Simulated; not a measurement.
# Charge state 0 of S_O in Al2O3 (R-3c), part 2 of 2

How does the lattice of Al2O3 (R-3c) respond to S_O at charge 0, and which states lie at the filling edge? The model is a cell of 80 host atoms with 1 O taken out and 1 S put in.

Plane-wave PAW DFT, PBEsol; relaxation and single points of a defect supercell.

So far: The structure; Relaxing the atoms, PBEsol.

## 3. Single point on the relaxed structure

Level of this step: plane-wave PAW DFT, PBEsol; single point of a neutral defect supercell on the structure relaxed with PBEsol; PAW set soft_1.

The relaxed structure is kept and the sampling changed to a 2×2×2 shifted mesh. This run also reports how far each state near the gap is spread.

The sampling is now a 2×2×2 shifted mesh.

q0.point/input.yaml

```yaml
crystal:
  checkpoint: "../q0.relax.run"
  host: checkpoint
basis:
  ecutwfc: 420
  xc_grid: 2
hamiltonian:
  xc: pbesol
  pseudopotentials: { kind: paw, paw: { folder: soft_1 }, xc_functional: pbe }
kpoints:
  mp_grid: { grid: [2, 2, 2], shift: [0.5, 0.5, 0.5] }
scf:
  occupations: { method: fermi_dirac, width: 0.01 }
  max_iter: 80
output:
  forces: true
  eigenvalues: true
  charged_corrections:
    epsilon: [3.29, 3.29, 3.26]
    static_epsilon: [9.66, 9.66, 11.75]
    defect_position: [0.625, 0.277916, 0.472084]
  eigenstates: { localisation: true }
  populations: true
  band_densities: [{ bands: [v1, v1] }, { bands: [c1, c1] }]
  write_density: true
  write_potential: true
  volumetric_format: npy
  elf: true
checkpoint:
  read: "../q0.relax.run"
  write: "../q0.point.run"
  compress: false
  write_wavefunctions: false
  write_every: 100000
```

Started as:

```sh
dft run input.yaml --threads 4 --pin off --max-ram 7536MiB --backend cpu --events-out ev --progress --plain --runs-dir out
```

Numbers of over 12 decimals in the logs are rounded to 6 here.

The log of the run:

```text
[...]
crystal.checkpoint: the structure is that of <dir>, a `relax` run, at its step 5: its result, under pbesol at a charge of 0 e; 80 atoms read, 0 with a starting moment; crystal.structure_sha256 for this input is
[...]
Crystal: 80 atoms, lattice volume = 684.717 Å³
Basis set: ecut = 420 eV, 13355 PW (Γ), exchange–correlation on 144×144×144 points (8 copies of the dense FFT grid, shifted against one another)
Bands: 272, of which v1, the nominal top of the filled ones, is band 192 counted from 1 (191 counted from 0)
Symmetry: 1 space group operations
[...]
k-points: 4 of 8 (time reversal used)
[...]
iter 1 solved again at ethr=2.24e-7 eV; its pass at ethr=3.10e-3 eV (dr2=8.59e-4 eV) is discarded
[...]
SCF iter   6: F=-44151.167515 eV  HF=-44151.167515 eV  |F-HF|=3.00e-9  |Δ(HF+E_count)|=   5.79e-8  Δρ=1.30e-6  dr2=9.60e-9  ethr=2.60e-11  ⟨swp⟩=12.2  Hψ=8151  notcnv=0
SCF 1 converged in 6 iterations: F = -44151.167515 eV  dr2 = 9.60e-9
[...]
SCF converged after 6 iterations
Free energy (F): -44151.167515 eV
[...]
Internal energy: -44151.167515 eV  (E = F + TS)
E sigma→0 (E₀):  -44151.167515 eV
Fermi energy:    11.457016 eV
[...]
--- Forces (eV/Å), atoms counted from 1 ---
  atom   1  Al     0.00052667     0.00084916     0.00074924
  atom   2  Al    -0.00975464    -0.00019177    -0.01616140
  [... 13 atoms left out ...]
  atom  16  O      0.00926894     0.01313304     0.00752242
  [... 1 atom left out ...]
  atom  18  O     -0.00561908     0.00796584     0.00113781
  [... 22 atoms left out ...]
  atom  41  Al     0.00507337     0.00984125     0.01569024
  [... 3 atoms left out ...]
  atom  45  O      0.00493477    -0.00155590     0.00355310
  [... 3 atoms left out ...]
  atom  49  S      0.00449460    -0.00477296    -0.00048961
  [... 3 atoms left out ...]
  atom  53  Al    -0.00012380    -0.00285098    -0.00852688
  atom  54  Al     0.00274918    -0.00105685     0.00591921
  [... 3 atoms left out ...]
  atom  58  O     -0.00544393     0.00898035    -0.00230666
  [... 21 atoms left out ...]
  atom  80  O     -0.01559915    -0.00112382    -0.00564146
  max |Σ_I F_I| component: 5.59e-7 eV/Å
--- Band table (eV) ---
[...]
[... further k-points left out ...]
--- Löwdin populations: 80 sites ---
  site symbol       q [e]
     0     Al      1.7411
     1     Al      1.8804
  [... 13 atoms left out ...]
    15      O      6.7772
  [... 1 atom left out ...]
    17      O      6.7763
  [... 22 atoms left out ...]
    40     Al      1.8804
  [... 3 atoms left out ...]
    44      O      6.7725
  [... 3 atoms left out ...]
    48      S      6.2010
  [... 3 atoms left out ...]
    52     Al      1.8440
    53     Al      1.8440
  [... 3 atoms left out ...]
    57      O      6.7763
  [... 21 atoms left out ...]
    79      O      6.7772
  spilling = 0.008003 (of n_electrons = 384.000000)
--- Band densities, each state counted as filled ---
  window                                       electrons  max residual (eV)  cut levels
  bands: [v1, v1]                               2.000000             2.5e-9           0
  bands: [c1, c1]                               2.000000             1.4e-4           0
```

Wall time 76 s (4 threads of Arm Neoverse V1, shared host); peak memory 3.5 GiB; 4.9 min of CPU time.

Under PBEsol at a 2×2×2 shifted mesh the largest force component on this structure is 0.02 eV/Å.

States next to the filling edge at the first k-point, on the run's own zero (eigenstates.tsv). The participation number counts the atoms that a state is spread over, of 80; bands count from 0.

```
spin  band  energy (eV)  occupation  participation  largest share on  share
both   186        7.446        2.00           34.0               O16   0.07
both   187        7.524        2.00           41.0               O66   0.05
both   188        7.564        2.00           47.8               O16   0.04
both   189        8.073        2.00            9.4               S49   0.28
both   190        8.472        2.00            6.9               S49   0.34
both   191        8.810        2.00            3.8               S49   0.49
both   192       14.099        0.00           78.6               O38   0.02
both   193       15.528        0.00           77.7               O38   0.02
both   194       15.933        0.00           13.7               S49   0.19
both   195       16.160        0.00           18.5               S49   0.17
both   196       16.378        0.00           43.3               S49   0.09
```

Under PBEsol at the first k-point of a 2×2×2 shifted mesh, the highest filled state is spread over 4 of 80 atoms, and the lowest empty one, 5.29 eV above it, is spread over 79 of 80 atoms.

Löwdin populations of the atoms near the centre, and their excess over far atoms of the same element, which can also hold differences between inequivalent host sites (the log counts sites from 0):

```
atom  distance from the centre (Å)  electrons  excess
 S49                          0.12      6.201       -
Al54                          2.09      1.844   0.100
Al53                          2.09      1.844   0.100
Al41                          2.15      1.880   0.136
 Al2                          2.16      1.880   0.136
 O80                          2.58      6.777   0.002
 O16                          2.58      6.777   0.002
 O58                          2.70      6.776   0.002
```

Smooth density of the highest filled band in the ac plane at fractional y = 0.278, through the centre, with atoms of Al and O and S within 0.45 Å of it.

Values in Å⁻³, 13 rows by 16 columns, each cell a mean:
```
0.00 0.00 0.00 0.00 0.00 0.00 0.00 0.00 0.00 0.01 0.01 0.00 0.00 0.00 0.00 0.00
0.00 0.00 0.00 0.00 0.00 0.00 0.00 0.00 0.00 0.00 0.00 0.00 0.00 0.00 0.00 0.00
0.00 0.00 0.00 0.00 0.00 0.00 0.00 0.00 0.00 0.00 0.00 0.00 0.00 0.00 0.00 0.00
0.00 0.00 0.00 0.00 0.00 0.00 0.00 0.00 0.00 0.01 0.00 0.00 0.00 0.00 0.00 0.00
0.00 0.00 0.00 0.00 0.00 0.00 0.00 0.00 0.02 0.03 0.01 0.00 0.00 0.00 0.00 0.00
0.00 0.00 0.00 0.00 0.00 0.00 0.00 0.00 0.05 0.20 0.17 0.03 0.00 0.00 0.00 0.00
0.00 0.01 0.01 0.00 0.00 0.01 0.01 0.00 0.03 0.10 0.17 0.07 0.01 0.01 0.01 0.00
0.00 0.00 0.00 0.00 0.00 0.00 0.00 0.00 0.03 0.20 0.31 0.08 0.01 0.00 0.00 0.00
0.00 0.00 0.00 0.00 0.00 0.00 0.00 0.00 0.00 0.02 0.11 0.11 0.03 0.00 0.00 0.00
0.00 0.00 0.00 0.00 0.00 0.00 0.00 0.00 0.00 0.01 0.00 0.01 0.01 0.00 0.00 0.00
0.00 0.00 0.00 0.00 0.00 0.00 0.00 0.00 0.00 0.00 0.00 0.00 0.00 0.00 0.00 0.00
0.00 0.00 0.00 0.00 0.00 0.00 0.00 0.00 0.00 0.00 0.00 0.00 0.00 0.00 0.00 0.00
0.00 0.00 0.00 0.00 0.00 0.00 0.00 0.00 0.00 0.00 0.00 0.00 0.00 0.00 0.00 0.00
```
Columns run along a (10.3 Å), rows up along c (10.3 Å). Atoms in or near the plane, at fractional coordinates: Al at (0.32, 0.32), O at (0.12, 0.47), Al at (0.33, 0.82), O at (0.37, 0.53), O at (0.13, 0.97), Al at (0.85, 0.30), O at (0.87, 0.03), S at (0.62, 0.46), Al at (0.82, 0.83), O at (0.88, 0.53), O at (0.62, 0.97).

Smooth density of the lowest empty band in the ac plane at fractional y = 0.278, through the centre, with atoms of Al and O and S within 0.45 Å of it.

Ten steps, logarithmic in the rise over the least value, from '_' (0.02 × 1e-2 Å⁻³) to '@' (3.74 × 1e-2 Å⁻³), each cell a mean:
```
==::##@@@@**::====::++++--::==--==%%@@%%==--==--==**++::==
====--##%%##--==++++--::....--==::==%%%%++::====--::....--
====--::----::==++++++==--::::----::::--::::==========----
::----==----==++++====++++==::::::--------==++++====++==--
....::--====++++**++====++==::....::====++++****++======--
::::..::==++++++****++++++++--::::::--++++++****++++======
--::::::--++++++++++++========::::::::==++++++++++++======
====----==++++++========------::::::::==++++++============
================----------::........::--==++==------======
--::--========::......::::..____......::----::......------
..::==--::----..--++--....____::====--::::::..--++==::::--
..--##%%**::::..::++**==..____--++++++==..____::++**++..::
::::##@@@@**..::::::====..____..==========..____::====::::
------##%%##::::------::......__::--==++++--....::::::::--
------::----::----======--::::..__..::====--::::----==----
::::--------==++++======++==::......____..::::..::--====--
......::====++****++========::....::::::::..::::::::--==--
--::::..--==++++****++======--::..::--====----------======
==--::::--==++++++++++++====----::::==++++============++++
++++==----==++++++++++==========----==++++++==========++++
++++++++==++====----==========--======++++++------====++++
------==++++==--....::--====--::::--==++++==::::::::==++==
--::==----====--::++++::--==--..--==::==++==::==**==--====
----##%%**::====::++##**::--==::**%%%%==--==----####==--==
```
Columns run along a (10.3 Å), rows up along c (10.3 Å). Atoms in or near the plane, at fractional coordinates: Al at (0.32, 0.32), O at (0.12, 0.47), Al at (0.33, 0.82), O at (0.37, 0.53), O at (0.13, 0.97), Al at (0.85, 0.30), O at (0.87, 0.03), S at (0.62, 0.46), Al at (0.82, 0.83), O at (0.88, 0.53), O at (0.62, 0.97).

ELF in the ac plane at fractional y = 0.278, through the centre, with atoms of Al and O and S within 0.45 Å of it. It is the smooth field of the valence electrons, not physical close to the nuclei.

Values, 13 rows by 16 columns, each cell a mean:
```
0.30 0.68 0.61 0.71 0.28 0.68 0.77 0.45 0.29 0.68 0.62 0.71 0.28 0.69 0.76 0.43
0.14 0.22 0.56 0.73 0.32 0.11 0.26 0.15 0.15 0.21 0.54 0.72 0.29 0.09 0.23 0.15
0.59 0.52 0.14 0.10 0.09 0.08 0.12 0.26 0.60 0.58 0.18 0.09 0.09 0.09 0.14 0.27
0.42 0.77 0.53 0.06 0.03 0.10 0.22 0.17 0.39 0.75 0.60 0.09 0.03 0.09 0.22 0.18
0.10 0.26 0.26 0.16 0.26 0.13 0.05 0.07 0.18 0.33 0.30 0.14 0.25 0.16 0.06 0.06
0.46 0.68 0.45 0.25 0.72 0.73 0.38 0.20 0.63 0.81 0.72 0.26 0.61 0.75 0.51 0.14
0.47 0.68 0.64 0.45 0.45 0.78 0.77 0.30 0.65 0.42 0.44 0.65 0.32 0.74 0.80 0.45
0.13 0.51 0.73 0.81 0.29 0.46 0.58 0.22 0.25 0.65 0.49 0.83 0.62 0.35 0.62 0.35
0.32 0.24 0.21 0.40 0.18 0.02 0.08 0.18 0.29 0.22 0.46 0.75 0.66 0.10 0.06 0.16
0.56 0.75 0.43 0.05 0.05 0.13 0.22 0.23 0.59 0.70 0.27 0.09 0.12 0.11 0.21 0.21
0.20 0.56 0.63 0.14 0.05 0.06 0.12 0.12 0.21 0.56 0.47 0.10 0.07 0.05 0.13 0.17
0.20 0.33 0.22 0.16 0.50 0.46 0.17 0.06 0.22 0.35 0.20 0.21 0.59 0.50 0.18 0.06
0.56 0.76 0.70 0.27 0.56 0.79 0.73 0.26 0.57 0.75 0.70 0.28 0.59 0.79 0.73 0.26
```
Columns run along a (10.3 Å), rows up along c (10.3 Å). Atoms in or near the plane, at fractional coordinates: Al at (0.32, 0.32), O at (0.12, 0.47), Al at (0.33, 0.82), O at (0.37, 0.53), O at (0.13, 0.97), Al at (0.85, 0.30), O at (0.87, 0.03), S at (0.62, 0.46), Al at (0.82, 0.83), O at (0.88, 0.53), O at (0.62, 0.97).

## 4. Outcome

| Quantity | Value |
| --- | --- |
| charge | 0 |
| total moment | none, the run has no spin polarisation |
| energy gained in the first finished relaxation of this state as set up | 5.27 eV, from the randomly displaced start |
| largest displacement from the ideal sites | 0.29 Å |
| neighbours of S49 | Al 2.09, Al 2.09, Al 2.18, Al 2.18, O 2.69, O 2.69, O 2.73, O 2.73, O 2.74, O 2.74 Å |
| move of S49 off its site | 0.12 Å |
| highest filled state at the first k-point | spread over 4 of 80 atoms |
| lowest empty state at the first k-point | 5.29 eV above it, spread over 79 of 80 atoms |

At charge 0 the cell relaxes by 5.27 eV from its start (a figure that depends in part on that start) in its first finished relaxation; after the last one (PBEsol) atoms stand up to 0.29 Å from the ideal sites; at the first k-point the highest filled state is spread over 4 of 80 atoms and the lowest empty one lies 5.29 eV above it. place-levels (PBEsol) holds charge 0 at 0 μB, and puts (+1/0) at 0.91 eV and (0/−1) at 6.06 eV (with band filling) above the valence top, with a gap of 6.04 eV. The energy fell by 5.271 eV from the randomly displaced start; against the sites as typed, Al2 ends farthest off, by 0.29 Å, once the mean shift is taken out. What this leaves open: PBEsol makes the gap too small and tends to spread out bound carriers.

[Logs are printed without paths, hosts, clocks, repeated set-up lines and the standing remarks that a program may print on its own settings, such as how far it seeks lower states.]

[Hosts, paths, dates, database ids (printed as entryN), source tags and the programs' standing remarks are cut or masked in the printed files.]

[A defect's name tells the site on which it was built; relaxed atoms can leave that site.]

[For some hosts the program warned that the k-mesh of the response run may be too coarse for force constants and the static dielectric constant; such warnings are not shown here.]
